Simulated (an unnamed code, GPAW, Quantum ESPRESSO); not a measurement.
# Angle-resolved view of the (001) face of LiPb (6-atom slab), part 2 of 8

Wanted: the bands by layer, the work function or ionisation potential, and valence spectra of the (001) face of LiPb (6-atom slab).

unnamed code, Quantum ESPRESSO 7.5 and GPAW 26.7.0; DFT, PBEsol, plane-wave PAW, default files, scalar-relativistic (the session's first sound run).

So far, work function, upper face (eV): step 2 (relaxation) 3.96.

**3. Bands by layer**

The main run: bands along the zone's path, each state's share in the top and middle regions, the DOS and the planar potential.

input.yaml

```yaml
crystal:
  lattice:
    - [3.5418427564, 0.0, 0.0]
    - [0.0, 3.5418427564, 0.0]
    - [0.0, 0.0, 24.854606891]
  atoms:
    - { symbol: Pb, position: [1.0, 1.0, 0.6673375479] }
    - { symbol: Li, position: [0.5, 0.5, 0.5988236306] }
    - { symbol: Pb, position: [1.0, 1.0, 0.5343135865] }
    - { symbol: Li, position: [0.5, 0.5, 0.4638176674] }
    - { symbol: Pb, position: [1.0, 1.0, 0.393123151] }
    - { symbol: Li, position: [0.5, 0.5, 0.321871918] }
kpoints:
  mp_grid: { grid: [10, 10, 1] }
scf:
  occupations: { method: fermi_dirac, width: 0.05 }
  n_extra_bands: 10
hamiltonian:
  xc: pbesol
  pseudopotentials: { kind: paw }
output:
  forces: true
  write_potential: true
  volumetric_format: []
  efg: { contact_densities: true }
  dos:
    projected: true
    de: 0.05
    e_range: [-30, 12]
    method: { smearing: { sigma: 0.15, scheme: gaussian } }
  eigenstates:
    kpoints:
      - [0.5, 0.5, 0.0]
      - [0.475, 0.475, 0.0]
      - [0.45, 0.45, 0.0]
      - [0.425, 0.425, 0.0]
      - [0.4, 0.4, 0.0]
      - [0.375, 0.375, 0.0]
      # [... 40 more points ...]
      - [0.5, 0.42857143, 0.0]
      - [0.5, 0.46428571, 0.0]
    e_range: [-8.0, 4.0]
    unfold:
      supercell_matrix: [[1, 0, 0], [0, 1, 0], [0, 0, 1]]
      layers:
        axis: 3
        edges: [0.160936, 0.42847, 0.42857, 0.566468, 0.566568, 0.828273]
efield:
  axis: 3
  dipole_correction: true
```

Launch:

```sh
> dft run input.yaml --threads 4 --pin off --max-ram 12288MiB --backend cpu --events-out ev --progress --plain --runs-dir out
```

Numbers of over 12 decimals in the logs are rounded to 6 here.

The program printed:

```text
[...]
Pb: output.efg is read without spin–orbit coupling, which moves field gradients at and beside such atoms by some per cent and up to a factor of two; PAW files take it under magnetization.noncollinear and magnetization.spin_orbit
[...]
Crystal: 6 atoms, lattice volume = 311.792 Å³
Basis set: ecut = 420 eV, 6095 PW (Γ), exchange–correlation on 48×48×360 points (8 copies of the dense FFT grid, shifted against one another)
Bands: 36, of which v1, the nominal top of the filled ones, is band 26 counted from 1 (25 counted from 0)
Symmetry: 8 space group operations
[...]
k-points: 21 of 100
[...]
SCF iter   1: F=—  HF=-35874.602178 eV  |F-HF|=—  |Δ(HF+E_count)|=         —  Δρ=2.18e-3  dr2=3.28e-1  ethr=1.77e-3  p=-0.100 e·Å  D=-5.79e-2 V/Å  ΔV_dip=1.44 eV  dr2_dipole=2.77e-2  V_vac-E_F(+/−)=4.34/2.91 eV  ⟨swp⟩=10.0  Hψ=4507  notcnv=0  defer=12
[...]
SCF iter   7: F=-35874.573110 eV  HF=-35874.573110 eV  |F-HF|=4.65e-9  |Δ(HF+E_count)|=   1.46e-7  Δρ=1.82e-6  dr2=3.37e-8  ethr=1.96e-10  p=-0.104 e·Å  D=-6.01e-2 V/Å  ΔV_dip=1.49 eV  dr2_dipole=1.57e-9  V_vac-E_F(+/−)=4.04/2.54 eV  ⟨swp⟩=19.1  Hψ=6899  notcnv=0
SCF 1 converged in 7 iterations: F = -35874.573110 eV  dr2 = 3.37e-8
[...]
NSCF: frozen V_eff on 48 k-points
efield: sawtooth ramp at fractional position 0.9446 (kept from the solve that this one continues, or follows in the run), width 0.1000; the density the first Hamiltonian is built on has a dipole p = -0.104 e·Å; the dipole correction subtracts the counter field D = -6.01e-2 V/Å, which shifts the + side's vacuum level by +1.49 eV against the − side's; the planar-averaged density in the ramp window peaks in size at 1.6e-6 e/Å³
[...]
SCF converged after 7 iterations
Free energy (F): -35874.573110 eV
[...]
Internal energy: -35874.552460 eV  (E = F + TS)
E sigma→0 (E₀):  -35874.562785 eV
Entropy (-TS):   -0.020650 eV (-3.442 meV/atom)
Fermi energy:    1.589115 eV
Dipole field:    D = -0.060188 V/Å  (p = -0.103709 e·Å, saw-weighted, corrected)
Work function:   Φ+ = 4.0387 eV   Φ− = 2.5428 eV
[...]
--- Forces (eV/Å), atoms counted from 1 ---
  atom   1  Pb    -0.00000000     0.00000000     0.07449401
  atom   2  Li     0.00000000     0.00000000     0.02733442
  atom   3  Pb    -0.00000000     0.00000000    -0.12589334
  atom   4  Li    -0.00000000     0.00000000     0.04965754
  atom   5  Pb     0.00000000     0.00000000    -0.30643599
  atom   6  Li    -0.00000000     0.00000000     0.28087124
  max |Σ_I F_I| component: 2.79e-5 eV/Å
--- PAW observables at the nuclei: V_zz in 10²¹ V/m², potentials from the cell's mean, atoms counted from 1 ---
  atom   1  Pb V_zz =   +14.448481   η = 0.0000   by run symmetry: allowed
            electrostatic potential = -17469.690830 V   contact ρ = 16511658.491731 e/Å³
  atom   2  Li V_zz =    +0.010798   η = 0.0000   by run symmetry: allowed
            electrostatic potential = -163.015661 V   contact ρ = 93.050733 e/Å³
  atom   3  Pb V_zz =    -3.547896   η = 0.0000   by run symmetry: allowed
            electrostatic potential = -17469.723972 V   contact ρ = 16511553.284446 e/Å³
  atom   4  Li V_zz =    -0.006831   η = 0.0000   by run symmetry: allowed
            electrostatic potential = -162.709054 V   contact ρ = 92.967400 e/Å³
  atom   5  Pb V_zz =   -12.784061   η = 0.0000   by run symmetry: allowed
            electrostatic potential = -17469.678851 V   contact ρ = 16511551.044236 e/Å³
  atom   6  Li V_zz =    +0.127763   η = 0.0000   by run symmetry: allowed
            electrostatic potential = -161.905654 V   contact ρ = 93.018041 e/Å³
--- Band table (eV; the first three rows and the last of 21) ---
  k-point 0: bands = [... 22 lower, -0.0741, 1.7430, 3.0874, 4.0460, 4.0460, 4.3767, 4.9144, 4.9144, ... 6 higher]
  k-point 1: bands = [... 22 lower, 0.0270, 1.8538, 2.9653, 3.2054, 3.7122, 4.1826, 4.4950, 4.7215, ... 6 higher]
  k-point 2: bands = [... 22 lower, 0.3126, 1.1815, 1.8394, 2.1738, 2.7610, 3.5605, 4.5814, 4.8504, ... 6 higher]
  k-point 20: bands = [... 22 lower, -0.9626, -0.1428, -0.1428, 1.0026, 1.0026, 1.7333, 3.7842, 3.9040, ... 6 higher]
```

The job ended after 22 s (4 threads of Arm Neoverse V1, shared host; peak memory 0.83 GiB; 86 s of CPU time).

Reading the cycles: dr2 is the Hartree energy of the density residual (eV), the measure of convergence; HF is the Harris–Foulkes estimate of the energy, which meets the free energy F at convergence.

This step gave:

```yaml
free_energy: -35874.5731 eV
energy_at_zero_smearing: -35874.5628 eV
smearing_term_ts: 0.02065 eV
fermi_energy: 1.589 eV
zero_of_energy: Fermi level
share_of_occupied_states_in_no_projected_shell: 0.0066 of the occupied states in the window
dos_at_the_fermi_level: 2.623 states/eV/cell
work_function_upper_face: 4.038 eV
work_function_lower_face: 2.543 eV
```

A(k,E), total over k along the path and E. Zero: Fermi level.

Ten even steps from '_' (0.01 eV⁻¹) to '@' (4.28 eV⁻¹), each cell a mean:
```
%%%%%%==..__--..::++##@@++##%%++::..::..____..--==..::####%%
@@++....::..__--++==++**####==::::--::::======++++++--::**@@
::--..____--..--++@@%%--..--++==::____------------::....--::
____--______**++++**++------++--__..--..________::--==::____
______--..--==##@@++________..--==::____________::::--______
..____..****==****==--::::::==++--____________..--++..::....
--==++**++**##**..____..::..__----..__::------::__..----++--
######--==##%%==________________====--..__________..==++++##
....::%%%%++::::--..__________..++++::____________--****::..
**####++##==______::----------::..----..____..::====----++**
::--++++....--____________________::==**++======--..::++++--
##**--______..--::______________::==++--------..::--::::++##
________________..----::::::----::__..----------------::____
______________________......__________::----------..________
________________________________________......______________
____________________________________________________________
____________________________________________________________
::..____________________________________________________..::
::----________________________________________________----::
----..--..________________________________________::--..----
--::--::::..____________________________....::----..::--::--
..::----::::::______________________..----::....::--::--::..
```
Columns: k along the path (Å⁻¹) from 0 to 3.03; rows upwards: E (eV) from -7.7 to 3.07.

A(k,E), top over k along the path and E. Zero: Fermi level.

Ten even steps from '_' (0.00 eV⁻¹) to '@' (1.81 eV⁻¹), each cell a mean:
```
----::..____::..::======::::++::..__....____..--==..__::::--
--..____..____--**++====++==--::..::....::----::::::____..--
..::..____::..==**##++::..::--==..____..______..::::__..--..
____::______**##====--::::::--==____::__________..--==::____
______--..==******--________..::==..____________..::++______
..____..##%%====--::::......::----..__________..----..--....
--==**@@##**++--______......__..::::__::------::__..::--++--
@@@@%%----++**--________________::++--..__________..--==##@@
....::**++--....--..__________..--++--____________::++##--..
==++++--++--______::----------::....==::____..::--++==::--==
::::----....::____________________..::##++--==**++::..----::
====::________::..______________..::--::==**++::..::....--==
________________..::::......::::..__..::::::::::....::..____
________________________..____________............__________
____________________________________________________________
____________________________________________________________
____________________________________________________________
::..____________________________________________________..::
::----______________________________________________..----::
::::..--..________________________________________----..::::
::::::..--..____________________________....::--==..::::::::
..::::::..::::______________________..==----::....::::--::..
```
Columns: k along the path (Å⁻¹) from 0 to 3.03; rows upwards: E (eV) from -7.7 to 3.07.

A(k,E), middle over k along the path and E. Zero: Fermi level.

Values in eV⁻¹, 12 rows by 16 columns, each cell a mean:
```
1.39 0.64 0.13 0.17 0.38 0.46 0.94 0.81 0.47 0.22 0.25 0.26 0.42 0.39 0.72 1.36
0.29 0.13 0.09 0.31 0.56 1.10 0.49 0.59 0.33 0.09 0.14 0.14 0.35 0.32 0.20 0.29
0.07 0.13 0.27 0.50 0.98 0.37 0.07 0.28 0.39 0.13 0.02 0.02 0.05 0.35 0.27 0.07
0.60 0.66 0.59 0.85 0.53 0.12 0.15 0.15 0.37 0.16 0.14 0.17 0.16 0.38 0.40 0.62
0.50 0.58 0.94 0.74 0.17 0.07 0.03 0.04 0.39 0.39 0.06 0.03 0.05 0.37 0.80 0.48
0.43 0.96 0.86 0.32 0.05 0.11 0.14 0.13 0.09 0.46 0.53 0.44 0.55 0.39 0.51 0.49
0.95 0.31 0.04 0.14 0.37 0.30 0.17 0.24 0.37 0.60 0.47 0.35 0.31 0.42 0.57 0.89
0.04 0.03 0.01 0.01 0.03 0.11 0.25 0.17 0.04 0.03 0.43 0.64 0.56 0.34 0.06 0.04
0.02 0.02 0.01 0.01 0.01 0.01 0.01 0.01 0.01 0.01 0.03 0.05 0.03 0.02 0.02 0.02
0.30 0.05 0.01 0.01 0.00 0.00 0.00 0.00 0.00 0.01 0.01 0.01 0.01 0.02 0.06 0.30
0.22 0.36 0.13 0.01 0.00 0.00 0.00 0.00 0.00 0.01 0.02 0.02 0.04 0.26 0.36 0.22
0.49 0.38 0.28 0.19 0.00 0.00 0.00 0.00 0.00 0.05 0.31 0.34 0.34 0.20 0.40 0.49
```
Columns: k along the path (Å⁻¹) from 0 to 3.03; rows upwards: E (eV) from -7.7 to 3.07.

A(k,E), bottom over k along the path and E. Zero: Fermi level.

Ten even steps from '0' (0.00 eV⁻¹) to '9' (1.94 eV⁻¹), each cell a mean:
```
999510210158353210220001312889
961131023263342013234456765369
231003112952124320046665410132
003000435432334201410000122200
000311179300001333000000121000
000032364443234620000001341000
111116830002221220023332013121
222147630000000032310000002412
002973123100000144000000012310
788442000233333212100001210257
223201200000000001422221002542
331000021000000012430000242123
000000001221112210134344321100
000000000000100000012222200000
000000000000000000000100000000
000000000000000000000000000000
000000000000000000000000000000
000000000000000000000000000000
111000000000000000000000000111
431100000000000000000000001134
124210000000000000000001112421
001320000000000000010000242100
```
Columns: k along the path (Å⁻¹) from 0 to 3.03; rows upwards: E (eV) from -7.7 to 3.07.

Peaks of A(k,E) at the labelled points: for each region the eleven nearest the zero at most, each over 6 % of that point's highest, and the highest may be left out; weight and spread sum the levels within three half widths or 0.3 eV, so near peaks share levels. Peaks of the spectral function, the first 40 of 89 rows:

| point | weight on | E (eV) | A (1/eV) | weight near the peak | rms spread of levels (eV) |
| --- | --- | --- | --- | --- | --- |
| M | total | -7.2 | 3.281 | 1 | 0 |
| M | total | -6.56 | 3.309 | 1 | 0 |
| M | total | -5.76 | 3.249 | 1 | 0 |
| M | total | -2.56 | 6.448 | 2 | 0 |
| M | total | -1.74 | 6.491 | 2 | 0 |
| M | total | -0.58 | 6.484 | 2 | 0 |
| M | total | 0.14 | 3.357 | 1 | 0 |
| M | total | 2.3 | 5.791 | 3 | 0.106 |
| M | total | 2.9 | 6.786 | 2 | 0 |
| M | top | -7.2 | 1.221 | 0.373 | 0 |
| M | top | -6.56 | 1.054 | 0.315 | 0 |
| M | top | -5.76 | 1.517 | 0.471 | 0 |
| M | top | -2.56 | 1.734 | 0.535 | 0 |
| M | top | -1.74 | 2.054 | 0.63 | 0 |
| M | top | -0.58 | 3.691 | 1.149 | 0 |
| M | top | 0.14 | 1.333 | 0.393 | 0 |
| M | top | 2.2 | 1.453 | 0.569 | 0.106 |
| M | top | 2.9 | 0.91 | 0.235 | 0 |
| M | middle | -7.2 | 1.603 | 0.499 | 0 |
| M | middle | -6.56 | 0.381 | 0.101 | 0 |
| M | middle | -5.76 | 1.204 | 0.374 | 0 |
| M | middle | -2.56 | 3.396 | 1.067 | 0 |
| M | middle | -1.74 | 0.922 | 0.268 | 0 |
| M | middle | -0.58 | 2.031 | 0.626 | 0 |
| M | middle | 0.14 | 1.313 | 0.396 | 0 |
| M | middle | 2.44 | 2.575 | 1.172 | 0.098 |
| M | middle | 2.9 | 2.014 | 0.588 | 0 |
| M | bottom | -7.2 | 0.455 | 0.128 | 0 |
| M | bottom | -6.56 | 1.872 | 0.584 | 0 |
| M | bottom | -5.76 | 0.527 | 0.155 | 0 |
| M | bottom | -2.56 | 1.314 | 0.397 | 0 |
| M | bottom | -1.74 | 3.511 | 1.1 | 0 |
| M | bottom | -0.58 | 0.761 | 0.224 | 0 |
| M | bottom | 0.14 | 0.709 | 0.211 | 0 |
| M | bottom | 2.3 | 2.832 | 1.257 | 0.091 |
| M | bottom | 2.9 | 3.857 | 1.176 | 0 |
| Γ | total | -3.28 | 3.189 | 1 | 0 |
| Γ | total | -1.66 | 3.214 | 1 | 0 |
| Γ | total | 0.16 | 3.227 | 1 | 0 |
| Γ | total | 1.5 | 3.318 | 1 | 0 |

The DOS has structure finer than the step of the table below, so its rows give means over 1 eV, whole bins alone (the curve runs from -18.7 to 4.08 eV). Peaks (eV: height): total -16.6: 84.4; Pb 6p -2.0: 3.26, -1.4: 2.89, -0.3: 2.73, 3.1: 2.36; Pb 6s -8.7: 2.03, -8.0: 2.17, -7.5: 1.75; Li 2s 2.1: 0.851, 2.6: 0.968, 3.4: 0.807, 4.0: 0.547; Li 2p* 3.4: 2.24, 4.0: 2.58.

* holds the states left over by the projection beside any projected weight of its own. The DOS by E, zero at the Fermi level; means over each step; values in states/eV/cell:

| E (eV) | total | Pb 6p | Pb 6s | Li 2s | Li 2p* | Pb 5d |
| --- | --- | --- | --- | --- | --- | --- |
| -18 | 0 | 0 | 0 | 0 | 0 | 0 |
| -17 | 21.4 | 0.0206 | 0.00780 | 0.0151 | 0 | 21.4 |
| -16 | 8.57 | 0.00917 | 0.00297 | 0.00262 | 0 | 8.56 |
| -15 | 0 | 0 | 0 | 0 | 0 | 0 |
| -14 | 0 | 0 | 0 | 0 | 0 | 0 |
| -13 | 0 | 0 | 0 | 0 | 0 | 0 |
| -12 | 0 | 0 | 0 | 0 | 0 | 0 |
| -11 | 0.00424 | 8.9e-5 | 0.00226 | 0.00188 | 3.6e-6 | 0 |
| -10 | 0.704 | 0.0422 | 0.428 | 0.231 | 0.00134 | 7.0e-4 |
| -9 | 1.89 | 0.199 | 1.46 | 0.226 | 0.00732 | 0.00540 |
| -8 | 2.01 | 0.262 | 1.68 | 0.0513 | 0.00767 | 0.00544 |
| -7 | 1.15 | 0.120 | 1.02 | 0.00463 | 0.00316 | 0.00220 |
| -6 | 0.238 | 0.0166 | 0.221 | 1.1e-4 | 2.9e-4 | 0 |
| -5 | 2.9e-4 | 6.1e-6 | 2.9e-4 | 0 | 0 | 0 |
| -4 | 0.145 | 0.117 | 3.9e-4 | 0.0255 | 0.00192 | 1.7e-4 |
| -3 | 1.78 | 1.49 | 0.0545 | 0.202 | 0.0307 | 0.00341 |
| -2 | 2.89 | 2.52 | 0.131 | 0.164 | 0.0778 | 0.00594 |
| -1 | 2.68 | 2.19 | 0.194 | 0.204 | 0.0940 | 0.00623 |
| 0 | 2.70 | 2.10 | 0.230 | 0.213 | 0.154 | 0.00590 |
| 1 | 2.32 | 1.66 | 0.166 | 0.289 | 0.203 | 0.00474 |
| 2 | 2.90 | 1.72 | 0.104 | 0.596 | 0.469 | 0.00448 |
| 3 | 3.90 | 1.67 | 0.0594 | 0.598 | 1.58 | 0.00485 |

Simulated valence spectra by photon energy, shown to 13 eV, since a deeper line would dwarf them at some energies; the 100 % can be that line's tail at the edge; this run's widths, added to any smearing of the DOS itself: Gaussian 0.15 eV, Lorentzian 0.2 eV plus 0.08 an eV of depth. Table of intensity by binding energy, zero at the Fermi level; values in % of the maximum within 13 eV:

| binding energy (eV) | 21.2 eV | 60 eV | 250 eV | 1486.7 eV | 8047.8 eV |
| --- | --- | --- | --- | --- | --- |
| -1.0 | 3.27 | 4.88 | 2.67 | 6.07 | 5.65 |
| -0.5 | 7.08 | 5.70 | 4.59 | 8.06 | 8.78 |
| 0.0 | 53.5 | 12.9 | 26.8 | 29.0 | 44.3 |
| 0.5 | 96.0 | 19.5 | 49.0 | 48.3 | 76.1 |
| 1.0 | 84.9 | 17.8 | 42.4 | 44.3 | 70.7 |
| 1.5 | 92.0 | 19.0 | 44.2 | 47.9 | 77.2 |
| 2.0 | 87.5 | 18.0 | 42.1 | 47.8 | 77.8 |
| 2.5 | 61.0 | 14.6 | 29.3 | 36.7 | 59.0 |
| 3.0 | 39.7 | 12.0 | 21.1 | 28.3 | 43.9 |
| 3.5 | 18.6 | 10.0 | 11.7 | 18.3 | 24.4 |
| 4.0 | 7.25 | 9.45 | 7.32 | 13.3 | 14.1 |
| 4.5 | 3.80 | 9.81 | 7.05 | 12.7 | 12.1 |
| 5.0 | 3.08 | 10.6 | 9.01 | 14.0 | 13.5 |
| 5.5 | 3.59 | 11.6 | 14.9 | 17.3 | 18.4 |
| 6.0 | 5.79 | 12.9 | 29.3 | 24.5 | 30.1 |
| 6.5 | 9.16 | 14.6 | 47.6 | 33.8 | 45.9 |
| 7.0 | 14.0 | 16.8 | 73.0 | 46.7 | 68.3 |
| 7.5 | 18.5 | 19.2 | 93.3 | 58.2 | 88.1 |
| 8.0 | 20.7 | 21.5 | 99.3 | 64.0 | 97.7 |
| 8.5 | 20.6 | 23.9 | 96.7 | 65.8 | 98.8 |
| 9.0 | 17.3 | 26.2 | 78.5 | 60.2 | 85.4 |
| 9.5 | 12.5 | 28.9 | 54.2 | 51.5 | 64.8 |
| 10.0 | 8.08 | 32.4 | 35.2 | 45.9 | 48.1 |
| 10.5 | 4.45 | 37.1 | 21.7 | 44.2 | 37.7 |
| 11.0 | 2.39 | 43.6 | 14.9 | 47.2 | 34.6 |
| 11.5 | - | 52.2 | 12.7 | 54.2 | 36.7 |
| 12.0 | - | 63.8 | 12.6 | 65.0 | 42.1 |
| 12.5 | - | 79.9 | 13.8 | 80.4 | 50.8 |

Maxima picked by a test of local sharpness, so broad peaks and shoulders can be missing; peaks within 0.45 eV of a curve's cut are left out. Valence peaks, by row:

| photon energy (eV) | binding energy (eV) | height (% of the maximum within 13 eV) | main shell | its share (%) |
| --- | --- | --- | --- | --- |
| 21.2 | 8.25 | 21.03 | Pb 6s | 55.9 |
| 21.2 | 1.85 | 91.82 | Pb 6p | 96.87 |
| 21.2 | 1.5 | 92.35 | Pb 6p | 97.05 |
| 21.2 | 0.35 | 100 | Pb 6p | 97.15 |
| 60 | 16.6 | 2263 | Pb 5d | 100 |
| 60 | 0.35 | 19.88 | Pb 6p | 67.28 |
| 250 | 16.6 | 307.4 | Pb 5d | 99.58 |
| 250 | 8.15 | 100 | Pb 6s | 93.4 |
| 250 | 1.85 | 44.35 | Pb 6p | 69.81 |
| 250 | 1.5 | 44.35 | Pb 6p | 71.09 |
| 250 | 0.4 | 50.04 | Pb 6p | 68.72 |
| 1487 | 16.6 | 2244 | Pb 5d | 99.97 |
| 1487 | 8.4 | 65.94 | Pb 6s | 63.08 |
| 1487 | 1.9 | 49.01 | Pb 6p | 75.01 |
| 1487 | 0.35 | 49.85 | Pb 6p | 74.15 |
| 8048 | 16.6 | 1368 | Pb 5d | 99.91 |
| 8048 | 8.3 | 100 | Pb 6s | 81.65 |
| 8048 | 1.9 | 79.51 | Pb 6p | 82.55 |
| 8048 | 1.5 | 77.41 | Pb 6p | 81.62 |
| 8048 | 0.35 | 79.04 | Pb 6p | 78.8 |

(Part 2 of 8 ends here.)

[Logs are printed without paths, hosts, clocks, repeated set-up lines and the standing remarks that a program may print on its own settings, such as how far it seeks lower states.]

[Hosts, paths, dates, database ids (printed as entryN), source tags and the programs' standing remarks are cut or masked in the printed files.]

[Maps of the electrostatic potential energy from the unnamed code leave out the sawtooth potential of an applied field or a dipole correction, so their vacuum need not be flat; work functions include it.]
